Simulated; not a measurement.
**Bilayer MgCl2: surface electronic structure**

Aim: the bands that angle-resolved photoemission would see on bilayer MgCl2, and the vacuum level.

Calculated with an electronic-structure code; DFT, PBEsol, plane-wave PAW, default files, scalar-relativistic.

## (1) The structure

The cell holds 6 atoms: 4 Cl and 2 Mg. Its edges and angles: a = 3.933 Å, b = 3.933 Å, c = 23.326 Å, α = 90.0°, β = 90.0°, γ = 90.0°. It derives from MgCl2. How the cell was made: sheets cut from a layered crystal; 2 sheets. Regions: L1, 1 atom (1 Cl); L2, 1 atom (1 Mg); L3, 1 atom (1 Cl); rest, 3 atoms (2 Cl and 1 Mg). Vacuum lies along c.

As a file:

```cif
data_structure
_symmetry_space_group_name_H-M 'P 1'
_symmetry_Int_Tables_number 1
_cell_length_a 3.9335
_cell_length_b 3.9335
_cell_length_c 23.3263
_cell_angle_alpha 90.000
_cell_angle_beta 90.000
_cell_angle_gamma 90.000
_cell_volume 360.91
loop_
_atom_site_label
_atom_site_type_symbol
_atom_site_fract_x
_atom_site_fract_y
_atom_site_fract_z
_atom_site_occupancy
Cl1 Cl 0.00000 0.50000 0.67847 1
Mg2 Mg 0.50000 0.50000 0.62142 1
Cl3 Cl 0.50000 0.00000 0.56436 1
Cl4 Cl 0.00000 0.50000 0.43564 1
Mg5 Mg 0.50000 0.50000 0.37858 1
Cl6 Cl 0.50000 0.00000 0.32153 1
```

## (2) Relaxing the atoms

Levels and vacuum steps follow bond lengths, so the atoms are relaxed first. A dispersion term is on, which sets the spacing of the sheets.

Contents of input.yaml:

```yaml
crystal:
  lattice:
    - [3.933483, 0.0, 0.0]
    - [0.0, 3.933483, 0.0]
    - [0.0, 0.0, 23.3262779046]
  atoms:
    - { symbol: Cl, position: [0.0, 0.5, 0.678474207] }
    - { symbol: Mg, position: [0.5, 0.5, 0.62141532] }
    - { symbol: Cl, position: [0.5, 0.0, 0.564356433] }
    - { symbol: Cl, position: [0.0, 0.5, 0.435643567] }
    - { symbol: Mg, position: [0.5, 0.5, 0.37858468] }
    - { symbol: Cl, position: [0.5, 0.0, 0.321525793] }
kpoints:
  mp_grid: { grid: [6, 6, 1] }
scf:
  occupations: { method: fermi_dirac, width: 0.02 }
  n_extra_bands: 8
hamiltonian:
  xc: pbesol
  pseudopotentials: { kind: paw }
  dispersion: d3bj
output:
  forces: true
  write_potential: true
  volumetric_format: []
relax:
  f_tol: 0.03
  max_steps: 45
```

The run is started by

```sh
> dft run input.yaml --threads 4 --pin off --max-ram 10240MiB --backend cpu --events-out ev --progress --plain --runs-dir out
```

Numbers of over 12 decimals in the logs are rounded to 6 here.

What it wrote:

```text
scf.n_extra_bands = 8 over 24 filled bands (N_el = 48.0): the run solves 32 bands
Engine: dft, x86_64-unknown-linux-gnu
Pseudopotentials: kind: paw
Pseudopotential: Cl, paw, valence charge 7, recommended cutoff 420 eV (normal), Cl.paw
Pseudopotential: Mg, paw, valence charge 10, recommended cutoff 420 eV (normal), Mg.paw
Functional definition: PBEsol
  exchange = pbesol_x
  correlation = pbesol_c
Crystal: 6 atoms, lattice volume = 360.911 Å³
Basis set: ecut = 420 eV, 7093 PW (Γ), exchange–correlation on 54×54×320 points (8 copies of the dense FFT grid, shifted against one another)
Bands: 32, of which v1, the nominal top of the filled ones, is band 24 counted from 1 (23 counted from 0)
Symmetry: 8 space group operations
Space group: P-4m2 (ITA 115), of the structure as read, at distance tolerance 7.1e-5 Å
k-points: 10 of 36
Non-local potential: Cl, projectors of the file, l = 0: 2, l = 1: 2, l = 2: 2
Non-local potential: Mg, projectors of the file, l = 0: 3, l = 1: 2, l = 2: 1
PAW form: soft (Blöchl's): semilocal exchange-correlation on the pseudo side does not see the compensation charge
PAW frozen core: Cl, regenerated for the run's functional, and the local potential with it (the file was generated under x = pbe(κ = 0.804, μ = 0.219515), c = pbe(β = 0.066725))
PAW frozen core: Mg, regenerated for the run's functional, and the local potential with it (the file was generated under x = pbe(κ = 0.804, μ = 0.219515), c = pbe(β = 0.066725))
PAW one-centre angular grid: Cl, 110 points (default); XC on 64 Gauss nodes
PAW one-centre angular grid: Mg, 110 points (default); XC on 64 Gauss nodes
Initial density: superposition of atomic densities (neutral atoms: chi_scale 0, normalization atom), corrected by the library's trained network
Initial wavefunctions: pseudopotential atomic-orbital guess
Functional: x = pbesol(κ = 0.804, μ = 0.123457), c = pbesol(β = 0.046)
SCF iter   1: F=—  HF=-8078.450987 eV  |F-HF|=—  |Δ(HF+E_count)|=         —  Δρ=1.71e-3  dr2=1.40e-2  ethr=1.77e-3  ⟨swp⟩=9.6  Hψ=1857  notcnv=0
preconditioner: auto → Resta (q_TF=auto, 1.949 Å⁻¹)  ε∞=1.9  [insulator: Δε(μ)=4.928 eV  Ē_g=11.977 eV  σ=0.020 eV  W_gap=1.00  n_scr=50 (ndim 8)  ℏωp=11.1 eV  f_vac=0.532  D(μ)=0.00/eV (n_scr^D=0)  ε∞_Penn≈1.9  vacuum switching on, ρ_ref=1.0e-2 e/Å³]
SCF iter   2: F=—  HF=-8078.450036 eV  |F-HF|=—  |Δ(HF+E_count)|=   9.51e-4  Δρ=7.00e-4  dr2=2.35e-3  ethr=2.92e-5  ⟨swp⟩=2.5  Hψ=595  notcnv=0  defer=32
SCF iter   3: F=—  HF=-8078.450346 eV  |F-HF|=—  |Δ(HF+E_count)|=   3.10e-4  Δρ=2.57e-4  dr2=2.93e-4  ethr=4.89e-6  ⟨swp⟩=2.2  Hψ=480  notcnv=0  defer=32
iter 4 did not close the SCF: its close was put off for the readings that it lacked (scf_convergence_deferred on its scf_iter line)
SCF iter   4: F=-8078.450359 eV  HF=-8078.450326 eV  |F-HF|=3.36e-5  |Δ(HF+E_count)|=   1.99e-5  Δρ=8.99e-5  dr2=2.10e-5  ethr=6.11e-7  ⟨swp⟩=2.0  Hψ=417  notcnv=0  defer=32
iter 5 did not close the SCF: its close was put off for the readings that it lacked (scf_convergence_deferred on its scf_iter line)
SCF iter   5: F=-8078.450362 eV  HF=-8078.450361 eV  |F-HF|=3.06e-7  |Δ(HF+E_count)|=   3.55e-5  Δρ=1.54e-5  dr2=1.91e-6  ethr=4.37e-8  ⟨swp⟩=2.0  Hψ=408  notcnv=0  defer=32
SCF iter   6: F=-8078.450362 eV  HF=-8078.450362 eV  |F-HF|=1.80e-10  |Δ(HF+E_count)|=   8.89e-7  Δρ=4.34e-6  dr2=1.21e-7  ethr=3.97e-9  ⟨swp⟩=7.8  Hψ=2108  notcnv=0
SCF 1 converged in 6 iterations: F = -8078.450362 eV  dr2 = 1.21e-7
  greatest PAW one-centre occupation: 1.000 electrons in one spin orbital (limit 2), on the Mg atom at site 4 (counted from 0), in its partial waves of l = 0
relax step   1: F+E_penalty+E_count = -8078.45036215 eV  Δ(F+E_penalty+E_count) = +0.000e0 eV  max|allowed force component| = 1.389e-1 eV/Å  Δτ_max = 0.0000 Å  (6 SCF iters, dr2 threshold 2.25e-5 eV, accepted)
Initial density: handed on by an earlier stage of this run
Initial wavefunctions: those handed on with the density
iter 1 solved again at ethr=2.29e-4 eV; its pass at ethr=3.10e-3 eV (dr2=1.10e-1 eV) is discarded
SCF iter   1: F=—  HF=-8078.483225 eV  |F-HF|=—  |Δ(HF+E_count)|=         —  Δρ=5.61e-3  dr2=1.13e-1  ethr=2.29e-4  ⟨swp⟩=1.4  Hψ=1520  notcnv=0  defer=20
preconditioner: auto → Resta (q_TF=auto, 1.949 Å⁻¹)  ε∞=1.8  [insulator: Δε(μ)=4.982 eV  Ē_g=12.070 eV  σ=0.020 eV  W_gap=1.00  n_scr=50 (ndim 8)  ℏωp=11.1 eV  f_vac=0.549  D(μ)=0.00/eV (n_scr^D=0)  ε∞_Penn≈1.8  vacuum switching on, ρ_ref=1.1e-2 e/Å³]
SCF iter   2: F=—  HF=-8078.477892 eV  |F-HF|=—  |Δ(HF+E_count)|=   5.33e-3  Δρ=2.82e-3  dr2=2.12e-2  ethr=2.29e-4  ⟨swp⟩=2.3  Hψ=437  notcnv=0  defer=20
SCF iter   3: F=—  HF=-8078.482670 eV  |F-HF|=—  |Δ(HF+E_count)|=   4.78e-3  Δρ=9.00e-4  dr2=3.43e-3  ethr=4.42e-5  ⟨swp⟩=3.4  Hψ=496  notcnv=0  defer=27
SCF iter   4: F=—  HF=-8078.483341 eV  |F-HF|=—  |Δ(HF+E_count)|=   6.71e-4  Δρ=1.37e-4  dr2=4.03e-5  ethr=7.15e-6  ⟨swp⟩=2.0  Hψ=464  notcnv=0  defer=27
SCF iter   5: F=—  HF=-8078.483477 eV  |F-HF|=—  |Δ(HF+E_count)|=   1.36e-4  Δρ=3.87e-5  dr2=5.28e-6  ethr=8.39e-8  ⟨swp⟩=2.0  Hψ=471  notcnv=0  defer=28
SCF iter   6: F=-8078.483484 eV  HF=-8078.483484 eV  |F-HF|=1.35e-7  |Δ(HF+E_count)|=   6.96e-6  Δρ=5.51e-6  dr2=1.09e-7  ethr=2.51e-9  ⟨swp⟩=10.0  Hψ=2189  notcnv=0
SCF 2 converged in 6 iterations: F = -8078.483484 eV  dr2 = 1.09e-7
relax step   2: F+E_penalty+E_count = -8078.48348418 eV  Δ(F+E_penalty+E_count) = -3.312e-2 eV  max|allowed force component| = 6.969e-2 eV/Å  Δτ_max = 0.1947 Å  (6 SCF iters, dr2 threshold 1.21e-6 eV, accepted)
SCF iter   1: F=—  HF=-8078.499556 eV  |F-HF|=—  |Δ(HF+E_count)|=         —  Δρ=5.65e-3  dr2=1.13e-1  ethr=2.40e-3  ⟨swp⟩=6.2  Hψ=1220  notcnv=0
preconditioner: auto → Resta (q_TF=auto, 1.949 Å⁻¹)  ε∞=1.8  [insulator: Δε(μ)=5.010 eV  Ē_g=12.125 eV  σ=0.020 eV  W_gap=1.00  n_scr=50 (ndim 8)  ℏωp=11.1 eV  f_vac=0.567  D(μ)=0.00/eV (n_scr^D=0)  ε∞_Penn≈1.8  vacuum switching on, ρ_ref=1.1e-2 e/Å³]
SCF iter   2: F=—  HF=-8078.495585 eV  |F-HF|=—  |Δ(HF+E_count)|=   3.97e-3  Δρ=2.86e-3  dr2=2.19e-2  ethr=2.35e-4  ⟨swp⟩=2.5  Hψ=531  notcnv=0  defer=31
SCF iter   3: F=—  HF=-8078.500379 eV  |F-HF|=—  |Δ(HF+E_count)|=   4.79e-3  Δρ=8.81e-4  dr2=3.35e-3  ethr=4.56e-5  ⟨swp⟩=2.9  Hψ=471  notcnv=0  defer=31
SCF iter   4: F=—  HF=-8078.500972 eV  |F-HF|=—  |Δ(HF+E_count)|=   5.93e-4  Δρ=1.45e-4  dr2=4.61e-5  ethr=6.97e-6  ⟨swp⟩=2.1  Hψ=463  notcnv=0  defer=31
SCF iter   5: F=—  HF=-8078.501104 eV  |F-HF|=—  |Δ(HF+E_count)|=   1.33e-4  Δρ=4.08e-5  dr2=6.39e-6  ethr=9.61e-8  ⟨swp⟩=2.0  Hψ=476  notcnv=0  defer=31
SCF iter   6: F=—  HF=-8078.501111 eV  |F-HF|=—  |Δ(HF+E_count)|=   6.32e-6  Δρ=9.12e-6  dr2=3.20e-7  ethr=1.33e-8  ⟨swp⟩=2.0  Hψ=433  notcnv=0  defer=31
SCF iter   7: F=-8078.501111 eV  HF=-8078.501111 eV  |F-HF|=1.72e-8  |Δ(HF+E_count)|=   2.84e-7  Δρ=2.69e-6  dr2=2.88e-8  ethr=2.08e-10  ⟨swp⟩=9.5  Hψ=2035  notcnv=0
SCF 3 converged in 7 iterations: F = -8078.501111 eV  dr2 = 2.88e-8
relax step   3: F+E_penalty+E_count = -8078.50111105 eV  Δ(F+E_penalty+E_count) = -1.763e-2 eV  max|allowed force component| = 2.814e-2 eV/Å  Δτ_max = 0.1945 Å  (7 SCF iters, accepted)
SCF iter   1: F=—  HF=-8078.501343 eV  |F-HF|=—  |Δ(HF+E_count)|=         —  Δρ=8.78e-4  dr2=2.66e-3  ethr=5.57e-5  ⟨swp⟩=5.0  Hψ=902  notcnv=0  defer=31
preconditioner: auto → Resta (q_TF=auto, 1.949 Å⁻¹)  ε∞=1.8  [insulator: Δε(μ)=5.035 eV  Ē_g=12.126 eV  σ=0.020 eV  W_gap=1.00  n_scr=50 (ndim 8)  ℏωp=11.1 eV  f_vac=0.565  D(μ)=0.00/eV (n_scr^D=0)  ε∞_Penn≈1.8  vacuum switching on, ρ_ref=1.1e-2 e/Å³]
SCF iter   2: F=—  HF=-8078.501297 eV  |F-HF|=—  |Δ(HF+E_count)|=   4.63e-5  Δρ=4.55e-4  dr2=5.62e-4  ethr=5.54e-6  ⟨swp⟩=2.0  Hψ=502  notcnv=0  defer=31
SCF iter   3: F=—  HF=-8078.501414 eV  |F-HF|=—  |Δ(HF+E_count)|=   1.18e-4  Δρ=1.26e-4  dr2=7.65e-5  ethr=1.17e-6  ⟨swp⟩=2.6  Hψ=415  notcnv=0  defer=31
SCF iter   4: F=—  HF=-8078.501515 eV  |F-HF|=—  |Δ(HF+E_count)|=   1.00e-4  Δρ=2.30e-5  dr2=1.14e-6  ethr=1.59e-7  ⟨swp⟩=2.0  Hψ=409  notcnv=0  defer=31
SCF iter   5: F=—  HF=-8078.501515 eV  |F-HF|=—  |Δ(HF+E_count)|=   9.37e-7  Δρ=6.24e-6  dr2=1.70e-7  ethr=2.08e-10  ⟨swp⟩=10.0  Hψ=2108  notcnv=0
SCF iter   6: F=-8078.501516 eV  HF=-8078.501516 eV  |F-HF|=3.53e-9  |Δ(HF+E_count)|=   1.48e-7  Δρ=1.28e-6  dr2=6.21e-9  ethr=2.08e-10  ⟨swp⟩=9.0  Hψ=1947  notcnv=0
SCF 4 converged in 6 iterations: F = -8078.501516 eV  dr2 = 6.21e-9
relax step   4: F+E_penalty+E_count = -8078.50151565 eV  Δ(F+E_penalty+E_count) = -4.046e-4 eV  max|allowed force component| = 8.552e-3 eV/Å  Δτ_max = 0.0336 Å  (6 SCF iters, accepted)
NSCF: frozen V_eff on 10 k-points
the band table was solved once a step of the walk had ended and its energy, with any forces and stress, was formed, with the checks that follow a solve (2081 applications of the Hamiltonian). They found nothing against the state; the energy, forces and stress were not computed again (output.eigenvalues in the input reference)
WARN: The output density's exchange-correlation potential varies sharply where the density is thin. Do not read a vacuum level from v_tot or v_xc, or from such a field of the output density. On a cell that repeats whose density bears no net charge and no dipole along the vacuum's axis use v_es (v_loc + v_h of the components); under efield.dipole_correction with no amplitude use v_es + v_field, which holds any externa [...]
SCF converged after 6 iterations
Free energy (F): -8078.501516 eV
Harris-Foulkes:  -8078.501516 eV  (|F-HF|=3.53e-9)
Internal energy: -8078.501516 eV  (E = F + TS)
E sigma→0 (E₀):  -8078.501516 eV
Fermi energy:    -1.752846 eV
--- Per-component energies (eV) ---
  E_band       = -1107.165408
  E_kinetic    = 796.534243
  E_local      = -23849.983724  (includes V_loc(G=0)·N_el)
  E_nonlocal   = 307.678421
  E_hartree    = 11120.735997
  E_xc         = -481.181782
  E_vxc        = -559.695759  (∫ρ·V_xc dr)
  E_paw        = -3130.049481  (= ΣΔE_a)
  E_vpaw       = -43.170575  (= ΣTr[D̂ρ^β])
  E_aug_tail   = 0.000364  (compensation charges beyond the density's cutoff)
  E_ewald      = 7158.085804
  E_disp       = -0.752811  (pairwise vdW)
  E_core_change = 0.431453  (= ΣΔE_core)
  E_smearing   = -0.000000  (= −TS)
  E_closure    = 0.000000  (closes the sum)
  Σ components = -8078.501516   (vs F -8078.501516, Δ=0.00e0)
--- Forces (eV/Å), atoms counted from 1 ---
  atom   1  Cl    -0.00000000     0.00000000     0.00343939
  atom   2  Mg     0.00000000     0.00000000     0.00812086
  atom   3  Cl     0.00000000     0.00000000    -0.00855170
  atom   4  Cl     0.00000000     0.00000000     0.00855170
  atom   5  Mg     0.00000000     0.00000000    -0.00812086
  atom   6  Cl     0.00000000     0.00000000    -0.00343939
  max |Σ_I F_I| component: 8.67e-18 eV/Å
--- Band table (eV; the first three rows and the last of 10) ---
  k-point 0: bands = [... 20 lower, -4.4382, -4.4382, -4.3140, -4.3140, 0.7466, 1.5028, 2.1406, 2.3295, ... 4 higher]
  k-point 1: bands = [... 20 lower, -4.5162, -4.4095, -4.3969, -4.3137, 1.2893, 1.8544, 2.4921, 2.7772, ... 4 higher]
  k-point 2: bands = [... 20 lower, -4.7158, -4.4146, -4.3629, -4.3076, 2.2057, 2.2701, 3.4206, 3.7075, ... 4 higher]
  k-point 9: bands = [... 20 lower, -5.1617, -5.1617, -4.9084, -4.4648, 2.4128, 2.4128, 3.2349, 3.2349, ... 4 higher]
--- Relaxed structure (4 steps of the walk, 4 accepted, 0 SCFs on fresh bases) ---
  F+E_penalty+E_count = -8078.50151565 eV   max|allowed force component| = 8.552e-3 eV/Å
  atoms:
    - { symbol: Cl, position: [0, 0.5, 0.660348] }
    - { symbol: Mg, position: [0.5, 0.5, 0.604545] }
    - { symbol: Cl, position: [0.5, 0.0, 0.549298] }
    - { symbol: Cl, position: [0, 0.5, 0.450702] }
    - { symbol: Mg, position: [0.5, 0.5, 0.395455] }
    - { symbol: Cl, position: [0.5, 0.0, 0.339652] }
```

Run time: 5.7 s. Hardware: 4 threads of Intel Xeon Platinum 8488C (Sapphire Rapids), shared host; peak memory 0.67 GiB; 21 s of CPU time.

Step by step:

```csv
step,energy less that of the first step (eV),largest force component (eV/Å)
1,0.0000,0.1389
2,-0.0331,0.0697
3,-0.0507,0.0281
4,-0.0512,0.0086
```

The run keeps the 8 symmetry operations that it works with, so distortions that break them were not tested.

The atoms that moved most (Å):

```csv
atom,dx,dy,dz,length
Cl1,0.000,0.000,-0.423,0.423
Cl6,0.000,0.000,0.423,0.423
Mg5,0.000,0.000,0.394,0.394
Mg2,0.000,0.000,-0.394,0.394
Cl4,0.000,0.000,0.351,0.351
Cl3,0.000,0.000,-0.351,0.351
```

Final coordinates:

```xyz
6
Lattice="3.9335 0.0000 0.0000 0.0000 3.9335 0.0000 0.0000 0.0000 23.3263" Properties=species:S:1:pos:R:3
Cl    0.0000    1.9667   15.4035
Mg    1.9667    1.9667   14.1018
Cl    1.9667    0.0000   12.8131
Cl    0.0000    1.9667   10.5132
Mg    1.9667    1.9667    9.2245
Cl    1.9667    0.0000    7.9228
```

Numbers from this step:

```yaml
free_energy: -8078.5015 eV
fermi_energy: -1.753 eV
symmetry_operations: 8
gap_on_the_k_mesh: 5.037 eV
ionisation_potential_upper_face: 8.046 eV
upper_vacuum_level_less_the_lowest_empty_level_kohn_sham_affinity: 3.009 eV
ionisation_potential_lower_face: 8.046 eV
```

The relaxation ends 8.5 meV an atom lower, with a largest force component of 0.0086 eV/Å.

[end of part 1 of 2]

[Logs are printed without paths, hosts, clocks, repeated set-up lines and the standing remarks that a program may print on its own settings, such as how far it seeks lower states.]

[Hosts, paths, dates, database ids (printed as entryN), source tags and the programs' standing remarks are cut or masked in the printed files.]

[Maps of the electrostatic potential energy from the program leave out the sawtooth potential of an applied field or a dipole correction, so their vacuum need not be flat; work functions include it.]
